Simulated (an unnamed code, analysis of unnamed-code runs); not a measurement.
# Migration in MgIn2S4 (Fd-3m): V_S hop (3.6 Å), charge +2, part 2 of 3

How high is the barrier when S changes place in MgIn2S4 (Fd-3m)? The case: V_S hop (3.6 Å), charge +2, in a cell of 112 host atoms with 1 S taken out.

unnamed code; plane-wave PAW DFT, PBEsol; nudged elastic band between two relaxed defect structures at fixed charge in a uniform background.

So far: The structure; Relaxation of the start point, charge +2; Relaxation of the end point, charge +2.

**4. Nudged elastic band, charge +2**

3 movable images are laid between the ends on a pair-potential path, which keeps atoms from colliding in the first guess. Each image feels the true force across the path and a spring force along it. The highest image is set to climb to the top of the path.

This step: plane-wave PAW DFT, PBEsol; nudged elastic band between two relaxed defect structures at fixed charge in a uniform background.

qp2_c112k1s.neb/input.yaml

```yaml
crystal:
  lattice:
    - [0.0, 10.75817517, 10.75817517]
    - [10.75817517, 0.0, 10.75817517]
    - [10.75817517, 10.75817517, 0.0]
  atoms:
    - { symbol: Mg, position: [0.24465188, 0.2447104, 0.24471833] }
    - { symbol: Mg, position: [0.33164616, 0.33172377, 0.33171761] }
    - { symbol: In, position: [0.06180036, 0.06186458, 0.06196317] }
    - { symbol: In, position: [0.06066817, 0.06072154, 0.31160226] }
    - { symbol: In, position: [0.06064673, 0.31158565, 0.0606778] }
    - { symbol: In, position: [0.31152893, 0.06070511, 0.06067333] }
    - { symbol: S, position: [0.17643316, 0.4410963, 0.44109048] }
    - { symbol: S, position: [0.18072433, 0.18079156, 0.18074774] }
    - { symbol: S, position: [0.44175572, 0.18976297, 0.18977669] }
    - { symbol: S, position: [0.44100705, 0.44111785, 0.1765107] }
    - { symbol: S, position: [0.18970623, 0.44183614, 0.18979031] }
    - { symbol: S, position: [0.18968657, 0.18973453, 0.44182739] }
    - { symbol: S, position: [0.44105035, 0.17648839, 0.4410563] }
    - { symbol: Mg, position: [0.2509072, 0.25096446, 0.74773541] }
    - { symbol: Mg, position: [0.37460568, 0.37463599, 0.87472216] }
    - { symbol: In, position: [0.06411416, 0.06411682, 0.5602768] }
    - { symbol: In, position: [0.06330515, 0.06336432, 0.81200866] }
    - { symbol: In, position: [0.06207168, 0.31533966, 0.56174563] }
    - { symbol: In, position: [0.31526907, 0.06218328, 0.56174832] }
    - { symbol: S, position: [0.17613188, 0.44022563, 0.94229946] }
    - { symbol: S, position: [0.1848143, 0.18490715, 0.68208816] }
    - { symbol: S, position: [0.45112969, 0.18743365, 0.68124104] }
    - { symbol: S, position: [0.44104902, 0.44117146, 0.67088701] }
    - { symbol: S, position: [0.44175883, 0.44176359, 0.93842683] }
    - { symbol: S, position: [0.18737128, 0.45120409, 0.68124809] }
    - { symbol: S, position: [0.18334818, 0.18341261, 0.94646625] }
    - { symbol: S, position: [0.44018461, 0.17616525, 0.94226642] }
    - { symbol: Mg, position: [0.25091011, 0.74771784, 0.25098642] }
    - { symbol: Mg, position: [0.37460642, 0.87472546, 0.37462756] }
    - { symbol: In, position: [0.06407578, 0.56022058, 0.06422471] }
    - { symbol: In, position: [0.06211225, 0.56182528, 0.31533579] }
    - { symbol: In, position: [0.06326929, 0.81198112, 0.06333804] }
    - { symbol: In, position: [0.31529987, 0.56178435, 0.06210316] }
    - { symbol: S, position: [0.17615037, 0.94224916, 0.44022792] }
    - { symbol: S, position: [0.1848669, 0.68209472, 0.18486359] }
    - { symbol: S, position: [0.45112245, 0.68124324, 0.18746485] }
    - { symbol: S, position: [0.44016655, 0.94230855, 0.17615865] }
    - { symbol: S, position: [0.44170818, 0.93843118, 0.44180413] }
    - { symbol: S, position: [0.18337718, 0.94644903, 0.18344672] }
    - { symbol: S, position: [0.18734646, 0.68122601, 0.45119872] }
    - { symbol: S, position: [0.44106438, 0.67090063, 0.4411281] }
    - { symbol: Mg, position: [0.25114174, 0.75386716, 0.75387206] }
    - { symbol: Mg, position: [0.37419259, 0.87491692, 0.87489884] }
    - { symbol: In, position: [0.06101062, 0.56434172, 0.56441116] }
    - { symbol: In, position: [0.06036013, 0.56287847, 0.81559903] }
    - { symbol: In, position: [0.06030049, 0.81560599, 0.56279509] }
    - { symbol: In, position: [0.29987437, 0.57693989, 0.57687283] }
    - { symbol: S, position: [0.17652019, 0.94070461, 0.94076439] }
    - { symbol: S, position: [0.17682038, 0.69184989, 0.69175284] }
    - { symbol: S, position: [0.44865968, 0.68383802, 0.68381079] }
    - { symbol: S, position: [0.4426158, 0.94175127, 0.67682535] }
    - { symbol: S, position: [0.44170257, 0.94027328, 0.94033164] }
    - { symbol: S, position: [0.18469849, 0.9516648, 0.68116961] }
    - { symbol: S, position: [0.18468673, 0.68113828, 0.95165504] }
    - { symbol: S, position: [0.44263714, 0.67685729, 0.94166394] }
    - { symbol: Mg, position: [0.74766543, 0.25099691, 0.25098151] }
    - { symbol: Mg, position: [0.87464384, 0.374664, 0.37463696] }
    - { symbol: In, position: [0.56015579, 0.06421311, 0.06416381] }
    - { symbol: In, position: [0.56174546, 0.06210673, 0.31533747] }
    - { symbol: In, position: [0.561739, 0.31534003, 0.06218799] }
    - { symbol: In, position: [0.81191901, 0.0633546, 0.06332565] }
    - { symbol: S, position: [0.67083883, 0.44112815, 0.4411455] }
    - { symbol: S, position: [0.68206183, 0.18489577, 0.18491641] }
    - { symbol: S, position: [0.94639238, 0.18343691, 0.18344806] }
    - { symbol: S, position: [0.94220772, 0.44021184, 0.17618497] }
    - { symbol: S, position: [0.93837457, 0.4418094, 0.44174866] }
    - { symbol: S, position: [0.68115738, 0.45120398, 0.1874289] }
    - { symbol: S, position: [0.68116797, 0.1874864, 0.45117579] }
    - { symbol: S, position: [0.94222366, 0.17621246, 0.44022825] }
    - { symbol: Mg, position: [0.75379611, 0.25121137, 0.75385355] }
    - { symbol: Mg, position: [0.87483765, 0.37425957, 0.87490621] }
    - { symbol: In, position: [0.56432537, 0.06112995, 0.56432743] }
    - { symbol: In, position: [0.56281918, 0.06035467, 0.81558603] }
    - { symbol: In, position: [0.57682335, 0.29996182, 0.57692788] }
    - { symbol: In, position: [0.81552386, 0.06045574, 0.56279331] }
    - { symbol: S, position: [0.67678142, 0.44270742, 0.94172018] }
    - { symbol: S, position: [0.69175738, 0.17687582, 0.69178222] }
    - { symbol: S, position: [0.9516029, 0.18473304, 0.68116384] }
    - { symbol: S, position: [0.94161927, 0.44268323, 0.67683815] }
    - { symbol: S, position: [0.94026256, 0.44175956, 0.94027004] }
    - { symbol: S, position: [0.68377718, 0.44871973, 0.68378816] }
    - { symbol: S, position: [0.68107671, 0.18478728, 0.95163251] }
    - { symbol: S, position: [0.94065569, 0.17659254, 0.94073811] }
    - { symbol: Mg, position: [0.7537761, 0.75384278, 0.25124421] }
    - { symbol: Mg, position: [0.87481269, 0.87490945, 0.37427541] }
    - { symbol: In, position: [0.56426251, 0.56443423, 0.0610827] }
    - { symbol: In, position: [0.57687901, 0.5768761, 0.29995645] }
    - { symbol: In, position: [0.56278644, 0.815584, 0.060457] }
    - { symbol: In, position: [0.81552244, 0.56283716, 0.06038362] }
    - { symbol: S, position: [0.67677166, 0.94171766, 0.44269087] }
    - { symbol: S, position: [0.6917417, 0.69178529, 0.17690413] }
    - { symbol: S, position: [0.95156861, 0.68115984, 0.18477952] }
    - { symbol: S, position: [0.9406425, 0.94069601, 0.17660406] }
    - { symbol: S, position: [0.94023017, 0.94033942, 0.44170892] }
    - { symbol: S, position: [0.68111022, 0.95161921, 0.18473141] }
    - { symbol: S, position: [0.68371808, 0.6838607, 0.44873359] }
    - { symbol: S, position: [0.94165454, 0.67685913, 0.44269772] }
    - { symbol: Mg, position: [0.75013807, 0.75025122, 0.75021263] }
    - { symbol: Mg, position: [0.87550993, 0.87559512, 0.87561078] }
    - { symbol: In, position: [0.56334294, 0.563452, 0.56339608] }
    - { symbol: In, position: [0.56286333, 0.56284056, 0.81304475] }
    - { symbol: In, position: [0.56279504, 0.8130807, 0.56290495] }
    - { symbol: In, position: [0.81297935, 0.56292382, 0.56282531] }
    - { symbol: S, position: [0.6764237, 0.94249009, 0.94250028] }
    - { symbol: S, position: [0.68395681, 0.68403173, 0.6840215] }
    - { symbol: S, position: [0.94933504, 0.68489855, 0.68490567] }
    - { symbol: S, position: [0.94237815, 0.94245842, 0.67651213] }
    - { symbol: S, position: [0.94150288, 0.9415679, 0.94155065] }
    - { symbol: S, position: [0.68486485, 0.9494235, 0.68485863] }
    - { symbol: S, position: [0.68482168, 0.68493443, 0.94938687] }
    - { symbol: S, position: [0.94240142, 0.67651424, 0.94249158] }
total_charge: 2
basis:
  ecutwfc: 420
  xc_grid: 2
hamiltonian:
  xc: pbesol
kpoints:
  mp_grid: { grid: [1, 1, 1], shift: [0.25, 0.25, 0.25] }
scf:
  occupations: { method: fixed }
  max_iter: 100
output:
  forces: true
neb:
  images: 3
  f_tol: 0.04
  climbing: true
  initial_path: idpp
  max_iterations: 45
  order_check: false
  final_atoms:
    - { symbol: Mg, position: [0.26609819, 0.24501639, 0.24502276] }
    - { symbol: Mg, position: [0.37663013, 0.37478755, 0.37478721] }
[... 20 atom lines left out ...]
    - { symbol: S, position: [0.44690277, 0.44118848, 0.67149411] }
[... 12 atom lines left out ...]
    - { symbol: S, position: [0.43998383, 0.69165331, 0.17649267] }
[... 4 atom lines left out ...]
    - { symbol: S, position: [0.44690524, 0.67148974, 0.44118455] }
[... 5 atom lines left out ...]
    - { symbol: In, position: [0.30984102, 0.5636811, 0.56368021] }
[... 8 atom lines left out ...]
    - { symbol: Mg, position: [0.75061516, 0.25112937, 0.25113319] }
    - { symbol: Mg, position: [1.00647661, 0.3312163, 0.33120551] }
[... 4 atom lines left out ...]
    - { symbol: S, position: [0.44766506, 0.44117615, 0.44117672] }
[... 4 atom lines left out ...]
    - { symbol: S, position: [0.68037798, 0.45134095, 0.18759941] }
    - { symbol: S, position: [0.6803724, 0.18760733, 0.45134632] }
[... 5 atom lines left out ...]
    - { symbol: In, position: [0.54630398, 0.29989638, 0.57749982] }
[... 12 atom lines left out ...]
    - { symbol: In, position: [0.54631093, 0.57749052, 0.29989217] }
[... 12 atom lines left out ...]
    - { symbol: In, position: [0.54625281, 0.57703615, 0.57703422] }
[... 10 atom lines left out ...]
    - { symbol: S, position: [0.9391318, 0.67670694, 0.94190865] }
```

Started as:

```bash
dft run input.yaml --threads 32 --pin off --max-ram 84787MiB --backend cuda --events-out ev --progress --plain --runs-dir out --max-vram 78GiB
```

Numbers of over 12 decimals in the logs are rounded to 6 here.

What it wrote:

```text
[...]
Warning: neb: disabling space-group detection — the band's intermediate images generally break the endpoint symmetry, so the full k-mesh is solved, and no spatial operation symmetrises the density, except that a semilocal band can use its path's symmetry [...]
[...]
parallel-image band execution: 3 concurrent image workers
NEB image 0
[...]
Crystal: 111 atoms, lattice volume = 2490.267 Å³
Basis set: ecut = 420 eV, 48767 PW (Γ), exchange–correlation on 216×216×216 points (8 copies of the dense FFT grid, shifted against one another)
Bands: 587, of which v1, the nominal top of the filled ones, is band 476 counted from 1 (475 counted from 0)
Symmetry: 1 space group operations
k-points: 1
[...]
SCF iter   1: F=—  HF=-263260.173379 eV  |F-HF|=—  |Δ(HF+E_count)|=         —  Δρ=4.69e-3  dr2=1.27e0  ethr=1.77e-3  ⟨swp⟩=5.0  Hψ=1660  notcnv=0  defer=107
[...]
SCF iter   2: F=—  HF=-263259.842309 eV  |F-HF|=—  |Δ(HF+E_count)|=   3.31e-1  Δρ=1.71e-3  dr2=1.26e-1  ethr=1.33e-4  ⟨swp⟩=2.0  Hψ=802  notcnv=0  defer=108
[...]
SCF iter   9: F=-263259.811874 eV  HF=-263259.811874 eV  |F-HF|=8.95e-8  |Δ(HF+E_count)|=   5.86e-7  Δρ=9.63e-7  dr2=5.97e-8  ethr=1.05e-11  ⟨swp⟩=3.0  Hψ=2197  notcnv=0
SCF 1 converged in 9 iterations: F = -263259.811874 eV  dr2 = 5.97e-8
[...]
NSCF: frozen V_eff on 1 k-points
NEB image 4
[...]
SCF 2 converged in 9 iterations: F = -263259.814991 eV  dr2 = 5.72e-8
[...]
NEB end point (image 0): max|allowed force component| = 1.997e-2 eV/Å (the criterion of neb.relax_end_points is 1.000e-2)
NEB end point (image 4): max|allowed force component| = 1.369e-2 eV/Å (the criterion of neb.relax_end_points is 1.000e-2)
NEB image 1
[...]
SCF 3 converged in 9 iterations: F = -263258.493341 eV  dr2 = 4.88e-8
NEB image 2
[...]
SCF 4 converged in 9 iterations: F = -263257.353238 eV  dr2 = 1.96e-8
[...]
SCF 6 converged in 9 iterations: F = -263258.869587 eV  dr2 = 5.16e-8
[...]
SCF 8 converged in 9 iterations: F = -263258.853954 eV  dr2 = 5.39e-8
[...]
SCF 10 converged in 8 iterations: F = -263257.941696 eV  dr2 = 6.07e-8
[...]
SCF 12 converged in 8 iterations: F = -263259.063063 eV  dr2 = 2.30e-8
[...]
SCF 14 converged in 8 iterations: F = -263259.058677 eV  dr2 = 2.17e-8
[...]
SCF 16 converged in 7 iterations: F = -263258.039260 eV  dr2 = 7.36e-8
[...]
SCF 18 converged in 8 iterations: F = -263259.090423 eV  dr2 = 2.67e-8
[...]
SCF 20 converged in 8 iterations: F = -263259.088843 eV  dr2 = 2.67e-8
[...]
SCF 22 converged in 9 iterations: F = -263258.259374 eV  dr2 = 2.29e-8
[...]
SCF 24 converged in 8 iterations: F = -263258.992563 eV  dr2 = 1.51e-8
[...]
SCF 26 converged in 8 iterations: F = -263258.999232 eV  dr2 = 1.61e-8
[...]
SCF 28 converged in 7 iterations: F = -263258.292252 eV  dr2 = 8.30e-8
[...]
SCF 30 converged in 8 iterations: F = -263258.998427 eV  dr2 = 1.26e-8
[...]
SCF 32 converged in 8 iterations: F = -263259.008965 eV  dr2 = 1.41e-8
[...]
SCF 34 converged in 7 iterations: F = -263258.293404 eV  dr2 = 3.22e-8
[...]
SCF converged after 7 iterations
[...]
- { symbol: S, position: [0.181786, 0.684739, 0.951806] }
    - { symbol: S, position: [0.440150, 0.678360, 0.938863] }
    - { symbol: Mg, position: [0.737375, 0.262839, 0.262842] }
    - { symbol: Mg, position: [0.932137, 0.354233, 0.354230] }
    - { symbol: In, position: [0.560437, 0.065720, 0.065710] }
    - { symbol: In, position: [0.564690, 0.063518, 0.313727] }
    - { symbol: In, position: [0.564710, 0.313706, 0.063516] }
    - { symbol: In, position: [0.811080, 0.065424, 0.065416] }
    - { symbol: S, position: [0.604424, 0.395148, 0.395056] }
    - { symbol: S, position: [0.682613, 0.187860, 0.187879] }
    - { symbol: S, position: [0.942018, 0.187879, 0.187899] }
    - { symbol: S, position: [0.938124, 0.446726, 0.171872] }
    - { symbol: S, position: [0.941965, 0.441496, 0.441526] }
    - { symbol: S, position: [0.692596, 0.458381, 0.156792] }
    - { symbol: S, position: [0.692588, 0.156799, 0.458389] }
    - { symbol: S, position: [0.938100, 0.171883, 0.446732] }
    - { symbol: Mg, position: [0.750000, 0.250292, 0.753165] }
    - { symbol: Mg, position: [0.875479, 0.375606, 0.873692] }
    - { symbol: In, position: [0.567448, 0.048526, 0.571132] }
    - { symbol: In, position: [0.560040, 0.060093, 0.819924] }
    - { symbol: In, position: [0.561405, 0.293411, 0.583940] }
    - { symbol: In, position: [0.813066, 0.048504, 0.571306] }
    - { symbol: S, position: [0.677872, 0.442759, 0.934425] }
    - { symbol: S, position: [0.686647, 0.178094, 0.689729] }
    - { symbol: S, position: [0.947827, 0.184743, 0.684403] }
    - { symbol: S, position: [0.941549, 0.442437, 0.675180] }
    - { symbol: S, position: [0.945198, 0.443000, 0.934189] }
    - { symbol: S, position: [0.681185, 0.449117, 0.677671] }
    - { symbol: S, position: [0.682939, 0.185326, 0.951058] }
    - { symbol: S, position: [0.939791, 0.178361, 0.942463] }
    - { symbol: Mg, position: [0.750041, 0.753182, 0.250297] }
    - { symbol: Mg, position: [0.875472, 0.873696, 0.375620] }
    - { symbol: In, position: [0.567440, 0.571119, 0.048537] }
    - { symbol: In, position: [0.561386, 0.584076, 0.293312] }
    - { symbol: In, position: [0.560072, 0.819854, 0.060099] }
    - { symbol: In, position: [0.813079, 0.571291, 0.048514] }
    - { symbol: S, position: [0.677866, 0.934419, 0.442765] }
    - { symbol: S, position: [0.686728, 0.689741, 0.178078] }
    - { symbol: S, position: [0.947871, 0.684420, 0.184735] }
    - { symbol: S, position: [0.939768, 0.942491, 0.178378] }
    - { symbol: S, position: [0.945205, 0.934184, 0.443008] }
    - { symbol: S, position: [0.682928, 0.951078, 0.185324] }
    - { symbol: S, position: [0.681192, 0.677669, 0.449109] }
    - { symbol: S, position: [0.941542, 0.675192, 0.442439] }
    - { symbol: Mg, position: [0.754736, 0.745511, 0.745505] }
    - { symbol: Mg, position: [0.873948, 0.876945, 0.876947] }
    - { symbol: In, position: [0.547257, 0.574247, 0.574252] }
    - { symbol: In, position: [0.562346, 0.560445, 0.812884] }
    - { symbol: In, position: [0.562344, 0.812878, 0.560431] }
    - { symbol: In, position: [0.811390, 0.562979, 0.562975] }
    - { symbol: S, position: [0.675418, 0.944497, 0.944550] }
    - { symbol: S, position: [0.682404, 0.682549, 0.682538] }
    - { symbol: S, position: [0.952912, 0.682591, 0.682580] }
    - { symbol: S, position: [0.942978, 0.938932, 0.678356] }
    - { symbol: S, position: [0.939359, 0.943221, 0.943166] }
    - { symbol: S, position: [0.681588, 0.940535, 0.696351] }
    - { symbol: S, position: [0.681614, 0.696312, 0.940523] }
    - { symbol: S, position: [0.942984, 0.678354, 0.938948] }
```

It took 33 s on 1 × NVIDIA GB200 with 32 threads of Arm Neoverse V2, shared host; peak memory 3.9 GiB; 2.3 min of CPU time.

In the SCF lines HF is the Harris–Foulkes energy and dr2 the Hartree energy of the density residual, in eV; the loop may stop once dr2 is under the threshold and the program's other checks hold. Hψ counts applications of the Hamiltonian.

Images along the path:

```tsv
image	path (Å)	energy (eV)	S62: x, y, z (Å)
0	0.000	0.0000	9.492, 11.963, 11.963
1	1.386	0.8217	8.979, 11.539, 11.539
2	2.773	1.5185	8.501, 10.753, 10.754
3	4.151	0.8083	8.971, 9.971, 9.971
4	5.529	-0.0031	9.493, 9.562, 9.562
```

This step gave:

```
free energy      : -263258.2934 eV
barrier forward  : 1.518 eV
barrier backward : 1.522 eV
end less start   : -0.003117 eV
hop length       : 3.395 Å
```

[end of part 2 of 3]

[Logs are printed without paths, hosts, clocks, repeated set-up lines and the standing remarks that a program may print on its own settings, such as how far it seeks lower states.]

[Hosts, paths, dates, database ids (printed as entryN), source tags and the programs' standing remarks are cut or masked in the printed files.]
